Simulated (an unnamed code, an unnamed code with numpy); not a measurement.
# ZnSe (Stilleite): Seebeck coefficient, 300 K against p-type doping, fitted and tested on a withheld row

System: ZnSe (Stilleite), 1 Zn and 1 Se in the cell, space group F-43m. Cell as run: a = 4.008, b = 4.008, c = 4.008 Å, angles 60.0, 60.0, 60.0°, 2 atoms. From the study “Carriers in ZnSe (Stilleite)”.

Method: DFT LDA, scalar-relativistic, plane waves, PAW (unnamed code). Settings shared by all rows: cutoff 420 eV, Gaussian occupations. The valence top is 3-fold degenerate, so holes have several branches whose masses depend on direction. Spin–orbit coupling, left out here, would split a branch off, which lowers the hole density of states and the p-type Seebeck coefficient. Semilocal functionals usually give gaps that are too small, and light masses that are too light along with them. Spin–orbit coupling is left out, which can shift and split bands of the heavier elements. The cell is held at the given size, where this functional leaves a pressure of -3.4 GPa; gaps, masses and elastic constants belong to that cell.

Boltzmann transport in rigid bands with a constant relaxation time, without phonon drag. Mean of the diagonal.

Results; the value marked ? is withheld:

| p-type doping (cm⁻³) | Seebeck coefficient, 300 K (μV/K) |
| --- | --- |
| 1.000e17 | 789.2 |
| 1.000e18 | 590.9 |
| 3.000e18 | ? |
| 1.000e19 | 393.7 |
| 3.000e19 | 301.5 |
| 1.000e20 | 204.5 |
| 3.000e20 | 121.5 |
| 1.000e21 | 55.1 |

Choose a law, fit it, and give the withheld Seebeck coefficient, 300 K (p-type doping = 3.000e18 cm⁻³).

**Law.** For a non-degenerate semiconductor the Seebeck coefficient moves by (k/e) ln 10 = 198 μV/K for each decade of carriers, a straight line in log10 n. Only rows with |S| over 200 μV/K (a picked bound, near the onset of degeneracy) and past any maximum of |S| are used. In symbols, S = c0 + c1 log10 n, with Seebeck coefficient, 300 K in μV/K.

**Fit.** Least squares on 5 rows: the means are 18.6954 for log10 n and 455.96 for the value; the sums about the means are Sxx = 5.76362 and Sxy = -1126.56. So c1 = Sxy/Sxx = -195.46 and c0 = 455.96 − c1 × 18.6954 = 4110.16.

```
p-type doping (cm⁻³)  log10 n  computed     fit  computed − fit
            1.000e17       17     789.2  787.34            1.86
            1.000e18       18     590.9  591.88           -0.98
            1.000e19       19     393.7  396.42           -2.72
            3.000e19   19.477     301.5  303.19           -1.69
            1.000e20       20     204.5  200.96            3.54
```

The slope is -195 μV/K a decade, 99 % of the non-degenerate 198.

**Prediction.** At p-type doping = 3.000e18 cm⁻³, log10 n = 18.477, so the law predicts 498.65 μV/K. The computed value is 496.5 μV/K, 2.15 below the prediction (0.4 % of it). The row lies between fitted rows, so this is an interpolation. The miss is about equal to the rms residual of the fit, 2.33.

Wall times in the study that this comes from, which may hold more runs than are used here (unnamed code, LDA, ZnSe, 2 atoms, cutoff 420 eV), all on 8 threads of Arm Neoverse V2, shared host:

| run | k-mesh | dense mesh | wall time |
| --- | --- | --- | --- |
| SCF | 6×6×6 | – | 0.38 s |
| SCF | 8×8×8 | – | 0.58 s |
| SCF, dense-mesh levels and bands, from a saved state | 8×8×8 | 16×16×16 | 1.7 s |
| SCF and states at listed k-points, from a saved state | 8×8×8 | – | 1.3 s |

Each time is that of one step. Some steps read the files of earlier runs, which need not all be listed here.

[Launcher and loader lines and one remark on files are left out of these logs.]

[Logs are printed without paths, hosts, clocks, repeated set-up lines and the standing remarks that a program may print on its own settings, such as how far it seeks lower states.]

[Hosts, paths, dates, database ids (printed as entryN), source tags and the programs' standing remarks are cut or masked in the printed files.]
